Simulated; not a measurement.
**ZnS (F-43m): the host for defect calculations**

Before any defect goes in: ZnS (F-43m) at rest, and how it screens a charge.

Method: plane-wave PAW DFT, PBEsol; relaxation of the host's cell and atoms; PAW set soft_1, in the first sound run; inputs show where later runs differ.

### Step 1. Starting point

Symmetry: F-43m, No. 216, cubic system. Conventional cell: a = 5.387 Å, b = 5.387 Å, c = 5.387 Å, α = 90.00°, β = 90.00°, γ = 90.00°. Zn has 4 S at 2.33 Å nearest. Nearest to S lie 4 Zn at 2.33 Å. Farther neighbours and most contacts between anions are not listed.

### Step 2. Host cell relaxation

Cell and atoms are relaxed together, until forces and stress fall under their thresholds.

Contents of cell/input.yaml:

```yaml
crystal:
  lattice:
    - [0.0, 2.6936829, 2.6936829]
    - [2.6936829, 0.0, 2.6936829]
    - [2.6936829, 2.6936829, 0.0]
  atoms:
    - { symbol: Zn, position: [0.0, 0.0, 0.0] }
    - { symbol: S, position: [0.75, 0.75, 0.75] }
basis:
  ecutwfc: 420
  xc_grid: 2
hamiltonian:
  xc: pbesol
  pseudopotentials: { kind: paw, paw: { folder: soft_1 }, xc_functional: pbe }
kpoints:
  mp_grid: { grid: [9, 9, 9] }
scf:
  occupations: { method: fixed }
  max_iter: 100
relax:
  f_tol: 0.005
  max_steps: 60
  cell: {}
output:
  forces: true
  stress: true
checkpoint:
  write: "../cell.run"
  compress: false
  write_wavefunctions: false
  write_every: 100000
```

Run with:

```sh
$ dft run input.yaml --threads 32 --pin off --max-ram 84787MiB --backend cuda --events-out ev --progress --plain --runs-dir out --max-vram 78GiB
```

Numbers of over 12 decimals in the logs are rounded to 6 here.

Log:

```text
[... repeated set-up lines and file paths are left out, and long positions are rounded to six places ...]
Engine: dft, aarch64-unknown-linux-gnu
Pseudopotentials: kind: paw
Pseudopotential: Zn, paw, valence charge 12, recommended cutoff 420 eV (normal), soft_1/Zn.paw
Pseudopotential: S, paw, valence charge 6, recommended cutoff 420 eV (normal), soft_1/S.paw
Functional definition: PBEsol
  exchange = pbesol_x
  correlation = pbesol_c
[...]
Crystal: 2 atoms, lattice volume = 39.090 Å³
Basis set: ecut = 420 eV, 749 PW (Γ), exchange–correlation on 54×54×54 points (8 copies of the dense FFT grid, shifted against one another)
Bands: 13, of which v1, the nominal top of the filled ones, is band 9 counted from 1 (8 counted from 0)
Symmetry: 24 space group operations
Space group: F-43m (ITA 216), of the structure as read, at distance tolerance 3.4e-5 Å
k-points: 35 of 729 (time reversal used)
Non-local potential: Zn, projectors of the file, l = 0: 2, l = 1: 2, l = 2: 3, l = 3: 1
Non-local potential: S, projectors of the file, l = 0: 2, l = 1: 2, l = 2: 1
PAW form: soft (Blöchl's): semilocal exchange-correlation on the pseudo side does not see the compensation charge
PAW frozen core: Zn, regenerated for the run's functional, and the local potential with it (the file was generated under x = pbe(κ = 0.804, μ = 0.219515), c = pbe(β = 0.066725))
PAW frozen core: S, regenerated for the run's functional, and the local potential with it (the file was generated under x = pbe(κ = 0.804, μ = 0.219515), c = pbe(β = 0.066725))
PAW one-centre angular grid: Zn, 590 points (default); XC on 64 Gauss nodes
PAW one-centre angular grid: S, 110 points (default); XC on 64 Gauss nodes
Initial density: superposition of atomic densities (chi_scale 0.1, normalization cell, long waves kept (reshape's long-wave potential 0.00 eV rms))
Initial wavefunctions: pseudopotential atomic-orbital guess
[...]
Functional: x = pbesol(κ = 0.804, μ = 0.123457), c = pbesol(β = 0.046)
SCF iter   1: F=—  HF=-4167.522806 eV  |Δ(HF+E_count)|=         —  Δρ=3.85e-2  dr2=3.30e-1  Hψ=2702
preconditioner: auto → none  [insulator: Δε(μ)=2.209 eV  Ē_g=12.501 eV  n_scr=14 (ndim 8)  ℏωp=25.2 eV  f_vac=0.000  ε∞_Penn≈5.1]
SCF iter   2: F=—  HF=-4167.451369 eV  |Δ(HF+E_count)|=   7.14e-2  Δρ=1.42e-2  dr2=4.33e-2  Hψ=1076
[...]
SCF iter   7: F=-4167.438084 eV  HF=-4167.438084 eV  |Δ(HF+E_count)|=   7.46e-8  Δρ=8.40e-6  dr2=2.17e-8  Hψ=2286
SCF 1 converged in 7 iterations: F = -4167.438084 eV  dr2 = 2.17e-8
  greatest PAW one-centre occupation: 0.983 electrons in one spin orbital (limit 2), on the Zn atom at site 0 (counted from 0), in its partial waves of l = 2
relax step   1: F+E_penalty+E_count = -4167.43808351 eV  Δ(F+E_penalty+E_count) = +0.000e0 eV  max|allowed force component| = 1.943e-16 eV/Å  Δτ_max = 0.0000 Å  P = -1.301 GPa  Ω = 39.090 Å³  (7 SCF iters, dr2 threshold 1.00e-7 eV, accepted)
[... the SCF cycles and remarks between the steps are left out from here to the last step ...]
relax step   2: F+E_penalty+E_count = -4167.44048446 eV  Δ(F+E_penalty+E_count) = -2.401e-3 eV  max|allowed force component| = 4.626e-17 eV/Å  Δτ_max = 0.0000 Å  P = -0.566 GPa  Ω = 38.708 Å³  energy of the carried Pulay correction = +1.665e-4 eV  (4 SCF iters, dr2 threshold 2.00e-7 eV, accepted)
relax step   3: F+E_penalty+E_count = -4167.44111201 eV  Δ(F+E_penalty+E_count) = -6.275e-4 eV  max|allowed force component| = 6.476e-17 eV/Å  Δτ_max = 0.0000 Å  P = +0.017 GPa  Ω = 38.419 Å³  energy of the carried Pulay correction = +2.936e-4 eV  (4 SCF iters, dr2 threshold 2.00e-7 eV, accepted)
[...]
iter 1 solved again at ethr=2.94e-7 eV; its pass at ethr=3.10e-3 eV (dr2=5.29e-5 eV) is discarded
SCF iter   1: F=—  HF=-4167.440792 eV  |Δ(HF+E_count)|=         —  Δρ=4.18e-5  dr2=2.30e-7  Hψ=4106
[...]
SCF iter   2: F=—  HF=-4167.440800 eV  |Δ(HF+E_count)|=   7.51e-6  Δρ=7.15e-5  dr2=8.60e-7  Hψ=919
SCF iter   3: F=—  HF=-4167.440800 eV  |Δ(HF+E_count)|=   3.57e-8  Δρ=2.17e-5  dr2=1.42e-7  Hψ=737
SCF iter   4: F=—  HF=-4167.440800 eV  |Δ(HF+E_count)|=   1.01e-7  Δρ=2.88e-6  dr2=3.07e-9  Hψ=735
SCF iter   5: F=—  HF=-4167.440800 eV  |Δ(HF+E_count)|=  5.57e-10  Δρ=6.52e-7  dr2=1.14e-10  Hψ=709
SCF iter   6: F=-4167.440800 eV  HF=-4167.440800 eV  |Δ(HF+E_count)|=  4.64e-11  Δρ=1.09e-7  dr2=2.88e-12  Hψ=3306
SCF 4 converged in 6 iterations: F = -4167.440800 eV  dr2 = 2.88e-12
relax step   4: F+E_penalty+E_count = -4167.44079980 eV  Δ(F+E_penalty+E_count) = +3.122e-4 eV  max|allowed force component| = 6.245e-17 eV/Å  Δτ_max = 0.0000 Å  P = +0.016 GPa  Ω = 38.419 Å³  stress off target by 1.59e-2 GPa  SCF on the basis re-selected at this cell (its energy is not comparable with the rows above)  (6 SCF iters)
basis re-selected at this cell: Δ(F+E_penalty+E_count) = +3.122e-4 eV, ΔP = -0.001 GPa vs the last step (what re-selecting the basis moved, of the pressure what is left beyond the Pulay correction that the steps carried, after the strain that the cell walked [...]
SCF converged after 6 iterations
Free energy (F): -4167.440800 eV
Harris-Foulkes:  -4167.440800 eV  (|F-HF|=0.00e0)
Internal energy: -4167.440800 eV  (E = F + TS)
E sigma→0 (E₀):  -4167.440800 eV
Fermi energy:    6.020297 eV
--- Per-component energies (eV) ---
  E_band       = 6.952512
  E_kinetic    = 253.875043
  E_local      = -2250.960381  (includes V_loc(G=0)·N_el)
  E_nonlocal   = 855.622610
  E_hartree    = 855.936396
  E_xc         = -166.053863
  E_vxc        = -134.316199  (∫ρ·V_xc dr)
  E_paw        = -2452.191608  (= ΣΔE_a)
  E_vpaw       = -429.141115  (= ΣTr[D̂ρ^β])
  E_aug_tail   = -0.000261  (compensation charges beyond the density's cutoff)
  E_ewald      = -1264.528041
  E_core_change = 0.859305  (= ΣΔE_core)
  E_smearing   = -0.000000  (= −TS)
  E_closure    = 0.000000  (closes the sum)
  Σ components = -4167.440800   (vs F -4167.440800, Δ=0.00e0)
--- Forces (eV/Å), atoms counted from 1 ---
  atom   1  Zn    -0.00000000     0.00000000     0.00000000
  atom   2  S      0.00000000    -0.00000000    -0.00000000
  max |Σ_I F_I| component: 1.85e-17 eV/Å
--- Stress (GPa, compression-positive) ---
        0.015925      -0.000000       0.000000
       -0.000000       0.015925       0.000000
       -0.000000       0.000000       0.015925
  P = ⅓ Tr σ = 0.0159 GPa (0.159 kbar)
--- Band table (eV; the first three rows and the last of 35) ---
  k-point 0: bands = ["-7.3328", "-0.4681", "-0.4681", "-0.4681", [... 5 left out ...] "8.1016", "12.2710", "12.2710", "12.2710"]
  k-point 1: bands = ["-7.2334", "-0.4710", "-0.4503", "-0.4503", [... 5 left out ...] "8.8238", "12.1819", "12.4857", "12.4857"]
  [... further k-points left out ...]
--- Relaxed structure (3 steps of the walk, 3 accepted, 1 SCFs on fresh bases) ---
  F+E_penalty+E_count = -4167.44079980 eV   max|allowed force component| = 6.245e-17 eV/Å   (the final SCF, on the basis selected at the relaxed cell)
  cell:  # Å, volume = 38.4192 Å³
    - [0, 2.678178, 2.678178]
    - [2.678178, 0, 2.678178]
    - [2.678178, 2.678178, 0]
  atoms:
    - { symbol: Zn, position: [0, 0, 0] }
    - { symbol: S, position: [0.750000, 0.750000, 0.750000] }
```

Elapsed: 1.4 s, on 1 × NVIDIA GB200 with 32 threads of Arm Neoverse V2, shared host; peak memory 0.9 GiB.

Relaxation path:

| step | energy less that of the first step (eV) | largest force component (eV/Å) | pressure (GPa) | volume (Å³) |
| --- | --- | --- | --- | --- |
| 1 | 0.0000 | 0.0000 | -1.30 | 39.09 |
| 2 | -0.0024 | 0.0000 | -0.57 | 38.71 |
| 3 | -0.0030 | 0.0000 | 0.02 | 38.42 |
| 4* | -0.0027 | 0.0000 | 0.02 | 38.42 |

Relaxation steps marked * repeat the geometry before them on a plane-wave basis chosen anew for their cell, so energy and pressure can jump there.

The run keeps the 24 symmetry operations that it works with, so distortions that break them were not tested.

| conventional cell, symmetrised | before | after | change |
| --- | --- | --- | --- |
| a (Å) | 5.387 | 5.356 | -0.6 % |
| b (Å) | 5.387 | 5.356 | -0.6 % |
| c (Å) | 5.387 | 5.356 | -0.6 % |
| volume (Å³/atom) | 19.55 | 19.21 | -1.7 % |

The relaxed structure:

```xyz
2
Lattice="0.0000 2.6782 2.6782 2.6782 0.0000 2.6782 2.6782 2.6782 0.0000" Properties=species:S:1:pos:R:3 pbc="T T T"
Zn    0.0000    0.0000    0.0000
S     4.0173    4.0173    4.0173
```

Numbers from this step:

```
pressure : 0.01592 GPa
```

The relaxation ends with a pressure of 0.02 GPa.

### Step 3. Dielectric tensors of the host

The response to a uniform electric field gives the electronic dielectric tensor.

This step: plane-wave PAW DFPT, PBEsol; dielectric tensors, Born charges and zone-centre modes of the host; PAW set soft_1.

Contents of eps/input.yaml:

```yaml
crystal:
  lattice:
    - [0.0, 2.67817774, 2.67817774]
    - [2.67817774, 0.0, 2.67817774]
    - [2.67817774, 2.67817774, 0.0]
  atoms:
    - { symbol: Zn, position: [0.0, 0.0, 0.0] }
    - { symbol: S, position: [0.75, 0.75, 0.75] }
basis:
  ecutwfc: 420
hamiltonian:
  xc: pbesol
  pseudopotentials: { kind: paw, paw: { folder: soft_1 }, xc_functional: pbe }
kpoints:
  mp_grid: { grid: [8, 8, 8] }
scf:
  occupations: { method: fixed }
  max_iter: 100
phonons:
  method: dfpt
  dielectric: true
  rigid_motions: translations
```

Log:

```text
[...]
device memory: the entry about to start is reckoned to put 1.3 GiB on a device that reports 176.5 GiB free (of which the cap on the GPU budget leaves the run 78.0 GiB)
GPU FFT provider: cuFFT
GPU libraries: cuBLAS 13.8.1, cuFFT 12.4.0, cuSOLVER 12.3.2
GPU matrix products: emulated (plane waves: as basis.precision tells), large ones in fixed point in workspaces of 1.00 GiB
Crystal: 2 atoms, lattice volume = 38.419 Å³
Basis set: ecut = 420 eV, 749 PW (Γ), exchange–correlation on 54×54×54 points (8 copies of the dense FFT grid, shifted against one another)
Bands: 13, of which v1, the nominal top of the filled ones, is band 9 counted from 1 (8 counted from 0)
Symmetry: 24 space group operations
k-points: 95 of 512 (irreducible under 4 space group operations, time reversal used)
[...]
GPU buffer pool allocated for 19683 grid points (all kernels)
GPU transforms: local potential and band sums: pruned to the plane-wave sphere, on 25×25×25
[...]
SCF iter   1: F=—  HF=-4167.525205 eV  |Δ(HF+E_count)|=         —  Δρ=3.86e-2  dr2=3.29e-1  Hψ=7376
[...]
SCF iter   9: F=-4167.440565 eV  HF=-4167.440565 eV  |Δ(HF+E_count)|=  3.79e-10  Δρ=2.65e-7  dr2=1.64e-11  Hψ=10317
SCF 1 converged in 9 iterations: F = -4167.440565 eV  dr2 = 1.64e-11
[...]
the response reads at least the filled bands of the reference SCF and the lowest empty band at each k-point, and that SCF's band table does not vouch for those bands. The notice of the band table in this run's record says why
DFPT response loops at Γ: preconditioner auto → none (the input reference at scf.mixing.eps_inf says where Resta's filter doesn't serve); β = 0.50; Broyden in place of MSR1
── the response to a field inside a basis, on 8×8×8 k-points: an SCF that follows is theirs, and a resumed run solves both again ──
Bands: 10, of which v1, the nominal top of the filled ones, is band 9 counted from 1 (8 counted from 0)
k-points: 60 of 512 (irreducible under 6 space group operations, time reversal used)
[...]
Eigensolver: Dense (60 Hₖ)
SCF iter   1: F=—  HF=-4167.441341 eV  |Δ(HF+E_count)|=         —  Δρ=3.24e-4  dr2=1.36e-5
[...]
SCF iter   4: F=-4167.441337 eV  HF=-4167.441337 eV  |Δ(HF+E_count)|=   1.18e-5  Δρ=1.69e-5  dr2=5.25e-8
SCF 1 converged in 4 iterations: F = -4167.441337 eV  dr2 = 5.25e-8
[...]
WARN: field response: ε∞ stands inside a basis, on 8×8×8 points; [...]
SCF converged after 9 iterations
Free energy (F): -4167.440565 eV
[...]
Internal energy: -4167.440565 eV  (E = F + TS)
E sigma→0 (E₀):  -4167.440565 eV
Fermi energy:    6.020534 eV
[...]
--- Band table (eV; the first three rows and the last of 95) ---
[...]
[... further k-points left out ...]
--- Phonons (Γ-DFPT): 2 representative perturbations + reference, on 95 of 512 k-points (Σ response iterations 11) ---
  k mesh reduced under 4 symmetry operations, with k and −k counted as one. Each operation leaves every solved perturbation unchanged. A smaller set is not considered because the run solves the response to a homogeneous field
  ASR residual: 2.497e-4 → 0.000e0 eV/Å²; symmetrization residual: 6.342e-6 eV/Å²
  ASR residual per site (eV/Å²): 2.50e-4 1.02e-4
  Γ frequencies (cm⁻¹): 0.00 0.00 0.00 278.67 278.67 278.67
  ε∞ (high-frequency dielectric tensor):
        6.084735    -0.000000    -0.000000
       -0.000000     6.084735     0.000000
       -0.000000     0.000000     6.084735
  ε⁰ (static dielectric tensor: ions relaxed, cell fixed):
        8.977254    -0.000000     0.000000
       -0.000000     8.977254    -0.000000
        0.000000    -0.000000     8.977254
  ε⁰ − ε∞ (ionic part):
        2.892519     0.000000     0.000000
        0.000000     2.892519    -0.000000
        0.000000    -0.000000     2.892519
  softest optical mode at Γ: 278.67 cm⁻¹; the repairs (sum rule, projections) moved no ω² at Γ by more than (1.17 cm⁻¹)²
  Born effective charges Z* (e; rows j = field, columns β = displacement):
    site 0:
         1.94233    0.00000    0.00000
         0.00000    1.94233    0.00000
         0.00000    0.00000    1.94233
    site 1:
        -1.94233   -0.00000   -0.00000
        -0.00000   -1.94233   -0.00000
        -0.00000   -0.00000   -1.94233
  Z* charge neutrality: 2.795e-4 e pre-enforcement
  solved inside a basis spanned on kpoints, on 8×8×8 k-points, its susceptibility summed on 12×12×12: ε∞ is read to err by 1.6e-2, Z* by 1.3e-2 e (field_mesh: kpoints solves on kpoints); Z* is corrected for what the basis lacks
  optical modes at Γ without the LO–TO term, one row a degenerate level:
      ω (cm⁻¹)  modes    IR ((D/Å)²/amu)
        278.67      3            12.1383
  optical modes at Γ + LO–TO along q̂ = [1.0000, 0.0000, 0.0000]:
      ω (cm⁻¹)  modes    IR ((D/Å)²/amu)
        278.67      2             8.0922
        338.48      1             4.0461
  optical modes at Γ + LO–TO along q̂ = [0.0000, 1.0000, 0.0000]:
      ω (cm⁻¹)  modes    IR ((D/Å)²/amu)
        278.67      2             8.0922
        338.48      1             4.0461
  optical modes at Γ + LO–TO along q̂ = [0.0000, 0.0000, 1.0000]:
      ω (cm⁻¹)  modes    IR ((D/Å)²/amu)
        278.67      2             8.0922
        338.48      1             4.0461
```

Run time: 5.1 s. Hardware: 1 × NVIDIA GB200 with 32 threads; peak memory 1.3 GiB.

Electronic dielectric tensor:

```
6.08 0.00 0.00
0.00 6.08 0.00
0.00 0.00 6.08
```

Static dielectric tensor:

```
8.98 0.00 0.00
0.00 8.98 0.00
0.00 0.00 8.98
```

The electronic dielectric tensor is isotropic, 6.08. The static dielectric tensor is isotropic, 8.98.

### Step 4. Host on a dense mesh

This step: plane-wave PAW DFT, PBEsol; single point of the defect-free host, a test of the k-point sampling; PAW set soft_1.

Contents of dense/input.yaml:

```yaml
crystal:
  lattice:
    - [0.0, 2.67817774, 2.67817774]
    - [2.67817774, 0.0, 2.67817774]
    - [2.67817774, 2.67817774, 0.0]
  atoms:
    - { symbol: Zn, position: [0.0, 0.0, 0.0] }
    - { symbol: S, position: [0.75, 0.75, 0.75] }
basis:
  ecutwfc: 420
  xc_grid: 2
hamiltonian:
  xc: pbesol
  pseudopotentials: { kind: paw, paw: { folder: soft_1 }, xc_functional: pbe }
kpoints:
  mp_grid: { grid: [9, 9, 9] }
scf:
  occupations: { method: fermi_dirac, width: 0.01 }
  max_iter: 100
  lower_state_search: "off"
checkpoint:
  write: "../dense.run"
  compress: false
  write_wavefunctions: false
  write_every: 100000
```

Log:

```text
[...]
GPU FFT provider: cuFFT
GPU libraries: cuBLAS 13.8.1, cuFFT 12.4.0, cuSOLVER 12.3.2
[...]
Crystal: 2 atoms, lattice volume = 38.419 Å³
Basis set: ecut = 420 eV, 749 PW (Γ), exchange–correlation on 54×54×54 points (8 copies of the dense FFT grid, shifted against one another)
Bands: 13, of which v1, the nominal top of the filled ones, is band 9 counted from 1 (8 counted from 0)
Symmetry: 24 space group operations
[...]
k-points: 35 of 729 (time reversal used)
[...]
GPU buffer pool allocated for 19683 grid points (all kernels)
[...]
SCF iter   1: F=—  HF=-4167.525281 eV  |Δ(HF+E_count)|=         —  Δρ=3.86e-2  dr2=3.28e-1  Hψ=3361
[...]
SCF iter   7: F=-4167.440800 eV  HF=-4167.440800 eV  |Δ(HF+E_count)|=   6.10e-8  Δρ=7.59e-6  dr2=1.68e-8  Hψ=1587
SCF 1 converged in 7 iterations: F = -4167.440800 eV  dr2 = 1.68e-8
[...]
SCF converged after 7 iterations
Free energy (F): -4167.440800 eV
[...]
Internal energy: -4167.440800 eV  (E = F + TS)
E sigma→0 (E₀):  -4167.440800 eV
Fermi energy:    7.066343 eV
[...]
```

Elapsed: 1 s, on 1 × NVIDIA GB200 with 32 threads; peak memory 0.98 GiB; 2 s of CPU time.

(Continued in part 2 of 2.)

[Logs are printed without paths, hosts, clocks, repeated set-up lines and the standing remarks that a program may print on its own settings, such as how far it seeks lower states.]

[Hosts, paths, dates, database ids (printed as entryN), source tags and the programs' standing remarks are cut or masked in the printed files.]

[Runs of the host that timed out are not shown.]

[For some hosts the program warned that the k-mesh of the response run may be too coarse for force constants and the static dielectric constant; such warnings are not always shown.]
